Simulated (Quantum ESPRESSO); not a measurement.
## TbAu: energy against a fixed spin moment

Wanted: E(M) for TbAu from a parallel start.

Method: PBE; plane waves with SSSP 1.3 efficiency PBE potentials, no spin-orbit coupling, in Quantum ESPRESSO 7.5.

**1. Set-up**

It takes space group Pm-3m (No. 221, cubic). Conventional cell: a = 3.576 Å, b = 3.576 Å, c = 3.576 Å, α = 90.00°, β = 90.00°, γ = 90.00°. Nearest to Tb lie 8 Au at 3.10 Å. Nearest to Au lie 8 Tb at 3.10 Å. Farther neighbours are not listed.

As a file:

```cif
data_structure
_symmetry_space_group_name_H-M 'Pm-3m'
_symmetry_Int_Tables_number 221
_cell_length_a 3.5760
_cell_length_b 3.5760
_cell_length_c 3.5760
_cell_angle_alpha 90.000
_cell_angle_beta 90.000
_cell_angle_gamma 90.000
_cell_volume 45.73
loop_
_atom_site_label
_atom_site_type_symbol
_atom_site_symmetry_multiplicity
_atom_site_Wyckoff_symbol
_atom_site_fract_x
_atom_site_fract_y
_atom_site_fract_z
_atom_site_occupancy
Tb1 Tb 1 b 0.50000 0.50000 0.50000 1
Au1 Au 1 a 0.00000 0.00000 0.00000 1
```

The cell comes from the Crystallography Open Database.

The settings of this session are cheaper than careful work needs (see the inputs), so it shows what such settings give, not the properties of the crystal.

**2. No moment imposed**

Input file pw.in:

```
&CONTROL
  calculation = 'scf'
  prefix = 'pwscf'
  outdir = './tmp'
  pseudo_dir = './pseudo'
  disk_io = 'nowf'
/
&SYSTEM
  ibrav = 0
  nat = 2
  ntyp = 2
  ecutwfc = 60
  ecutrho = 400
  nbnd = 29
  occupations = 'smearing'
  smearing = 'fd'
  degauss = 0.03674932
  nspin = 2
  starting_magnetization(1) = 0.3158
  starting_magnetization(2) = 0
/
&ELECTRONS
  conv_thr = 4d-09
  electron_maxstep = 150
  mixing_beta = 0.3
/
ATOMIC_SPECIES
Tb    158.9254 Tb.paw.z_19.atompaw.wentzcovitch.v1.2.upf
Au    196.9666 Au_ONCV_PBE-1.0.oncvpsp.upf
CELL_PARAMETERS bohr
   6.7576606217    0.0000000000    0.0000000000
   0.0000000000    6.7576606217    0.0000000000
   0.0000000000    0.0000000000    6.7576606217
ATOMIC_POSITIONS crystal
Tb      0.5000000000    0.5000000000    0.5000000000
Au      0.0000000000    0.0000000000    0.0000000000
K_POINTS automatic
8 8 8 0 0 0
```

Run with:

```console
OMP_NUM_THREADS=1 mpirun -n 2 pw.x -nk 2 -in pw.in > pw.out
```

The program printed:

```text
Program PWSCF v.7.5 starts

     file Tb.paw.z_19.atompaw.wentzcovitch.v1.2.upf: wavefunction(s)  6S 0P 5D 0D 4F 0F renormalized
     Message from routine setup:
     using ibrav=0 with symmetry is DISCOURAGED, use correct ibrav instead

     K-points division:     npool     =       2
     Subspace diagonalization in iterative solution of the eigenvalue problem:

     G-vector sticks info
     --------------------
     sticks:   dense  smooth     PW     G-vecs:    dense   smooth      PW
     Sum        1457     877    261                41851    19381    3239

     Using Slab Decomposition

     bravais-lattice index     =            0
     lattice parameter (alat)  =       6.7577  a.u.
     unit-cell volume          =     308.5952 (a.u.)^3
     number of atoms/cell      =            2
     number of atomic types    =            2
     number of electrons       =        38.00
     number of Kohn-Sham states=           29
     kinetic-energy cutoff     =      60.0000  Ry
     charge density cutoff     =     400.0000  Ry
     scf convergence threshold =      4.0E-09
     mixing beta               =       0.3000
     number of iterations used =            8  plain     mixing
     Exchange-correlation= PBE
                           (   1   4   3   4   0   0   0)

     celldm(1)=   6.757661  celldm(2)=   0.000000  celldm(3)=   0.000000
     celldm(4)=   0.000000  celldm(5)=   0.000000  celldm(6)=   0.000000

     crystal axes: (cart. coord. in units of alat)
               a(1) = (   1.000000   0.000000   0.000000 )
               a(2) = (   0.000000   1.000000   0.000000 )
               a(3) = (   0.000000   0.000000   1.000000 )

     reciprocal axes: (cart. coord. in units 2 pi/alat)
               b(1) = (  1.000000  0.000000  0.000000 )
               b(2) = (  0.000000  1.000000  0.000000 )
               b(3) = (  0.000000  0.000000  1.000000 )

     PseudoPot. # 1 for Tb read from file:
     Tb.paw.z_19.atompaw.wentzcovitch.v1.2.upf
     Pseudo is Projector augmented-wave + core cor, Zval = 19.0
     Generated using ATOMPAW code
     Shape of augmentation charge: BESSEL
     Using radial grid of 1111 points,  8 beta functions with:
                l(1) =   0
                l(2) =   0
                l(3) =   1
                l(4) =   1
                l(5) =   2
                l(6) =   2
                l(7) =   3
                l(8) =   3
     Q(r) pseudized with 0 coefficients

     PseudoPot. # 2 for Au read from file:
     Au_ONCV_PBE-1.0.oncvpsp.upf
     Pseudo is Norm-conserving, Zval = 19.0
     Generated using ONCVPSP code by D. R. Hamann
     Using radial grid of 1278 points,  8 beta functions with:
                l(1) =   0
                l(2) =   0
                l(3) =   1
                l(4) =   1
                l(5) =   2
                l(6) =   2
                l(7) =   3
                l(8) =   3

     atomic species   valence    mass     pseudopotential
     Tb               19.00   158.92540     Tb( 1.00)
     Au               19.00   196.96660     Au( 1.00)

     Starting magnetic structure
     atomic species   magnetization
     Tb              0.316
     Au              0.000

     48 Sym. Ops., with inversion, found

   Cartesian axes

     site n.     atom                  positions (alat units)
         1        Tb     tau(   1) = (   0.5000000   0.5000000   0.5000000  )
         2        Au     tau(   2) = (   0.0000000   0.0000000   0.0000000  )

     number of k points=    35  Fermi-Dirac smearing, width (Ry)=  0.0367
                       cart. coord. in units 2pi/alat
        k(    1) = (   0.0000000   0.0000000   0.0000000), wk =   0.0019531
        k(    2) = (   0.0000000   0.0000000   0.1250000), wk =   0.0117188
        k(    3) = (   0.0000000   0.0000000   0.2500000), wk =   0.0117188
        k(    4) = (   0.0000000   0.0000000   0.3750000), wk =   0.0117188
        k(    5) = (   0.0000000   0.0000000  -0.5000000), wk =   0.0058594
        [... 30 further k-points ...]

     Dense  grid:    41851 G-vectors     FFT dimensions: (  45,  45,  45)

     Smooth grid:    19381 G-vectors     FFT dimensions: (  36,  36,  36)

     Generating pointlists ...
     new r_m :   0.3572 (alat units)  2.4141 (a.u.) for type    1
     new r_m :   0.3572 (alat units)  2.4141 (a.u.) for type    2

     Initial potential from superposition of free atoms

     starting charge      37.9955, renormalised to      38.0000
     Starting wfcs are   42 randomized atomic wfcs
     Checking if some PAW data can be deallocated...

     Self-consistent Calculation

     iteration #  1     ecut=    60.00 Ry     beta= 0.30
     Davidson diagonalization with overlap
     ethr =  1.00E-02,  avg # of iterations =  5.4

     total energy              =   -1002.85891453 Ry
     estimated scf accuracy    <       1.25720363 Ry

     total magnetization       =     4.41 Bohr mag/cell
     absolute magnetization    =     4.54 Bohr mag/cell

     iteration #  2     ecut=    60.00 Ry     beta= 0.30
     Davidson diagonalization with overlap
     ethr =  3.31E-03,  avg # of iterations =  3.5

     total energy              =   -1002.19851920 Ry
     estimated scf accuracy    <      18.05004561 Ry

     total magnetization       =     3.45 Bohr mag/cell
     absolute magnetization    =     3.51 Bohr mag/cell

     iteration #  3     ecut=    60.00 Ry     beta= 0.30
     Davidson diagonalization with overlap
     ethr =  3.31E-03,  avg # of iterations =  2.6

     total energy              =   -1003.62739382 Ry
     estimated scf accuracy    <       0.08269915 Ry

     total magnetization       =     5.77 Bohr mag/cell
     absolute magnetization    =     5.81 Bohr mag/cell

     [... further iterations left out ...]

     iteration # 25     ecut=    60.00 Ry     beta= 0.30
     Davidson diagonalization with overlap
     ethr =  2.51E-09,  avg # of iterations =  2.0

     total energy              =   -1003.71186635 Ry
     estimated scf accuracy    <       0.00000710 Ry

     total magnetization       =     5.91 Bohr mag/cell
     absolute magnetization    =     5.92 Bohr mag/cell

     iteration # 26     ecut=    60.00 Ry     beta= 0.30
     Davidson diagonalization with overlap
     ethr =  2.51E-09,  avg # of iterations =  2.4

     total energy              =   -1003.71186765 Ry
     estimated scf accuracy    <       0.00000002 Ry

     total magnetization       =     5.90 Bohr mag/cell
     absolute magnetization    =     5.92 Bohr mag/cell

     iteration # 27     ecut=    60.00 Ry     beta= 0.30
     Davidson diagonalization with overlap
     ethr =  5.57E-11,  avg # of iterations =  2.9

     total energy              =   -1003.71186767 Ry
     estimated scf accuracy    <       0.00000001 Ry

     total magnetization       =     5.90 Bohr mag/cell
     absolute magnetization    =     5.92 Bohr mag/cell

     iteration # 28     ecut=    60.00 Ry     beta= 0.30
     Davidson diagonalization with overlap
     ethr =  3.14E-11,  avg # of iterations =  2.0

     Magnetic moment per site  (integrated on atomic sphere of radius R)
     atom   1 (R=0.357)  charge= 16.8635  magn=  5.7810
     atom   2 (R=0.357)  charge= 17.9508  magn=  0.0067

     End of self-consistent calculation

     [... lines left out ...]
     the Fermi energy is    16.8261 ev

!    total energy              =   -1003.71186768 Ry
     estimated scf accuracy    <          2.8E-09 Ry
     smearing contrib. (-TS)   =      -0.19408524 Ry
     internal energy E=F+TS    =   -1003.51778243 Ry

     The total energy is F=E-TS. E is the sum of the following terms:
     one-electron contribution =    -220.12281419 Ry
     hartree contribution      =     130.34886081 Ry
     xc contribution           =     -51.20812989 Ry
     ewald contribution        =    -388.82191599 Ry
     one-center paw contrib.   =    -473.71378317 Ry

     total magnetization       =     5.90 Bohr mag/cell
     absolute magnetization    =     5.92 Bohr mag/cell

     convergence has been achieved in  28 iterations

=------------------------------------------------------------------------------=
   JOB DONE.
=------------------------------------------------------------------------------=
```

Elapsed: 3 min, on 2 MPI ranks of Arm Neoverse V1, shared host; peak memory 0.59 GiB; 5.9 min of CPU time.

Spin moment in the atom's sphere by atom:

```csv
atom,spin moment in the atom's sphere (μB)
Tb1,5.78
Au2,0.01
```

Numbers from this step:

- smearing term TS: 2.641 eV
- magnetization: 5.904 μB
- absolute magnetization: 5.916 μB
- final state: ferromagnetic

**3. Moment fixed at 0 μB**

The two spin channels are filled to separate Fermi energies, so that the total moment meets the target. Half of the up one less the down one is the slope dE/dM.

pw.in, as its differences from that of step 2:

```diff
@@ -13,3 +13,3 @@
   ecutrho = 400
-  nbnd = 29
+  nbnd = 31
   occupations = 'smearing'
@@ -18,4 +18,5 @@
   nspin = 2
-  starting_magnetization(1) = 0.3158
+  starting_magnetization(1) = 0.0158
   starting_magnetization(2) = 0
+  tot_magnetization = 0
 /
```

The program printed:

```text
     [... lines left out ...]
Program PWSCF v.7.5 starts
     [... lines left out ...]
     number of atoms/cell      =            2
     [... lines left out ...]
     number of electrons       =        38.00 (up:  19.00, down:  19.00)
     number of Kohn-Sham states=           31
     kinetic-energy cutoff     =      60.0000  Ry
     charge density cutoff     =     400.0000  Ry
     scf convergence threshold =      4.0E-09
     [... lines left out ...]
     48 Sym. Ops., with inversion, found
     [... lines left out ...]
     number of k points=    35  Fermi-Dirac smearing, width (Ry)=  0.0367
     [... lines left out ...]
     iteration # 15     ecut=    60.00 Ry     beta= 0.30
     [... lines left out ...]
     Magnetic moment per site  (integrated on atomic sphere of radius R)
     atom   1 (R=0.357)  charge= 16.9484  magn=  0.0002
     atom   2 (R=0.357)  charge= 17.9449  magn= -0.0000
     [... lines left out ...]
     the spin up/dw Fermi energies are    16.6502   16.6504 ev
!    total energy              =   -1003.50823742 Ry
     estimated scf accuracy    <          3.0E-09 Ry
     smearing contrib. (-TS)   =      -0.39913211 Ry
     [... lines left out ...]
     total magnetization       =    -0.00 Bohr mag/cell
     absolute magnetization    =     0.00 Bohr mag/cell
     convergence has been achieved in  15 iterations
```

Run time: 1.7 min. Hardware: 2 MPI ranks; peak memory 0.59 GiB.

Numbers from this step:

```
magnetization                                 : 0 μB
absolute magnetization                        : 0 μB
half the difference of the two Fermi energies : -0.1 meV
largest moment                                : 0 μB
```

**4. Moment fixed at 1.328 μB**

pw.in, as its differences from that of step 3:

```diff
@@ -18,5 +18,5 @@
   nspin = 2
-  starting_magnetization(1) = 0.0158
+  starting_magnetization(1) = 0.0699
   starting_magnetization(2) = 0
-  tot_magnetization = 0
+  tot_magnetization = 1.328
 /
```

The program printed:

```text
     [... lines left out ...]
Program PWSCF v.7.5 starts
     [... lines left out ...]
     number of atoms/cell      =            2
     [... lines left out ...]
     number of electrons       =        38.00 (up:  19.66, down:  18.34)
     number of Kohn-Sham states=           31
     kinetic-energy cutoff     =      60.0000  Ry
     charge density cutoff     =     400.0000  Ry
     scf convergence threshold =      4.0E-09
     [... lines left out ...]
     48 Sym. Ops., with inversion, found
     [... lines left out ...]
     number of k points=    35  Fermi-Dirac smearing, width (Ry)=  0.0367
     [... lines left out ...]
     iteration # 25     ecut=    60.00 Ry     beta= 0.30
     [... lines left out ...]
     Magnetic moment per site  (integrated on atomic sphere of radius R)
     atom   1 (R=0.357)  charge= 16.9449  magn=  1.6894
     atom   2 (R=0.357)  charge= 17.9448  magn= -0.1156
     [... lines left out ...]
     the spin up/dw Fermi energies are    16.2637   17.0123 ev
!    total energy              =   -1003.52684026 Ry
     estimated scf accuracy    <          3.1E-10 Ry
     smearing contrib. (-TS)   =      -0.37995904 Ry
     [... lines left out ...]
     total magnetization       =     1.33 Bohr mag/cell
     absolute magnetization    =     2.14 Bohr mag/cell
     convergence has been achieved in  25 iterations
```

Elapsed: 2.9 min, on 2 MPI ranks; peak memory 0.59 GiB; 5.7 min of CPU time.

Spin moment in the atom's sphere by atom:

```
atom  spin moment in the atom's sphere (μB)
 Tb1                                   1.69
 Au2                                  -0.12
```

Numbers from this step:

```yaml
magnetization: 1.328 μB
absolute_magnetization: 2.142 μB
half_the_difference_of_the_two_fermi_energies: -374.3 meV
```

**5. Moment fixed at 2.657 μB**

pw.in, as its differences from that of step 4:

```diff
@@ -13,3 +13,3 @@
   ecutrho = 400
-  nbnd = 31
+  nbnd = 32
   occupations = 'smearing'
@@ -18,5 +18,5 @@
   nspin = 2
-  starting_magnetization(1) = 0.0699
+  starting_magnetization(1) = 0.1398
   starting_magnetization(2) = 0
-  tot_magnetization = 1.328
+  tot_magnetization = 2.657
 /
```

The program printed:

```text
     [... lines left out ...]
Program PWSCF v.7.5 starts
     [... lines left out ...]
     number of atoms/cell      =            2
     [... lines left out ...]
     number of electrons       =        38.00 (up:  20.33, down:  17.67)
     number of Kohn-Sham states=           32
     kinetic-energy cutoff     =      60.0000  Ry
     charge density cutoff     =     400.0000  Ry
     scf convergence threshold =      4.0E-09
     [... lines left out ...]
     48 Sym. Ops., with inversion, found
     [... lines left out ...]
     number of k points=    35  Fermi-Dirac smearing, width (Ry)=  0.0367
     [... lines left out ...]
     iteration # 20     ecut=    60.00 Ry     beta= 0.30
     [... lines left out ...]
     Magnetic moment per site  (integrated on atomic sphere of radius R)
     atom   1 (R=0.357)  charge= 16.9341  magn=  3.2829
     atom   2 (R=0.357)  charge= 17.9447  magn= -0.2018
     [... lines left out ...]
     the spin up/dw Fermi energies are    15.9454   17.2844 ev
!    total energy              =   -1003.57883225 Ry
     estimated scf accuracy    <          8.0E-10 Ry
     smearing contrib. (-TS)   =      -0.32730569 Ry
     [... lines left out ...]
     total magnetization       =     2.66 Bohr mag/cell
     absolute magnetization    =     4.06 Bohr mag/cell
     convergence has been achieved in  20 iterations
```

Elapsed: 2.3 min, on 2 MPI ranks; peak memory 0.6 GiB.

Numbers from this step:

```
magnetization                                 : 2.657 μB
absolute magnetization                        : 4.059 μB
half the difference of the two Fermi energies : -669.5 meV
largest moment                                : 3.283 μB
```

**6. E(M)**

The runs not shown differ in the target, the start and the number of states alone. The point at 5.90 μB is the free run, entered with slope zero.

The energy over the lowest by total spin moment:

```csv
total spin moment (μB a cell),energy over the lowest (meV a cell)
0.00,2771
1.33,2517
2.66,1810
3.98,832
5.31,86.2
5.90,0
6.64,134
7.97,1113
```

dE/dM against total spin moment:

| total spin moment (μB a cell) | dE/dM (meV/μB) |
| --- | --- |
| 0.00 | -0.0959 |
| 1.33 | -374 |
| 2.66 | -669 |
| 3.98 | -743 |
| 5.31 | -291 |
| 5.90 | 0 |
| 6.64 | 366 |
| 7.97 | 1157 |

Table of largest site moment by total spin moment:

| total spin moment (μB a cell) | largest site moment (μB) |
| --- | --- |
| 0.00 | 2.2e-4 |
| 1.33 | 1.69 |
| 2.66 | 3.28 |
| 3.98 | 4.67 |
| 5.31 | 5.53 |
| 5.90 | 5.78 |
| 6.64 | 6.09 |
| 7.97 | 6.71 |

**7. Summary of results**

```
moment of the free run                              : 5.90 μB a cell
energy at zero total moment                         : 2771 meV a cell over the lowest
ΔE/ΔM² from the lowest point to 6.64 and to 5.31 μB : 247 and 247 meV/μB²
```

In words: At zero total moment the site moments vanish, so the 2771 meV a cell is the energy of forming them. The points show one minimum alone. The cell holds one seeded atom, so opposed orders, which may lie lower, cannot form in it. Open 4f shells have many stationary orbital fillings, so the state need not be the lowest, and spin-only moments miss the orbital part. Without a U the 4f states are treated as itinerant, which they seldom are. Energies are free energies at an electronic temperature of 5800 K, which lowers moments and differences where the moments are itinerant.

[Logs and program files are shortened in this print: banners, set-up blocks, solver, clock and traceback lines can be left out without a mark of their own.]

[Logs are printed without paths, hosts, clocks, repeated set-up lines and the standing remarks that a program may print on its own settings, such as how far it seeks lower states.]

[Hosts, paths, dates, database ids (printed as entryN), source tags and the programs' standing remarks are cut or masked in the printed files.]

[Where a cell is said to come from a database of computed structures, the database is the Materials Project.]
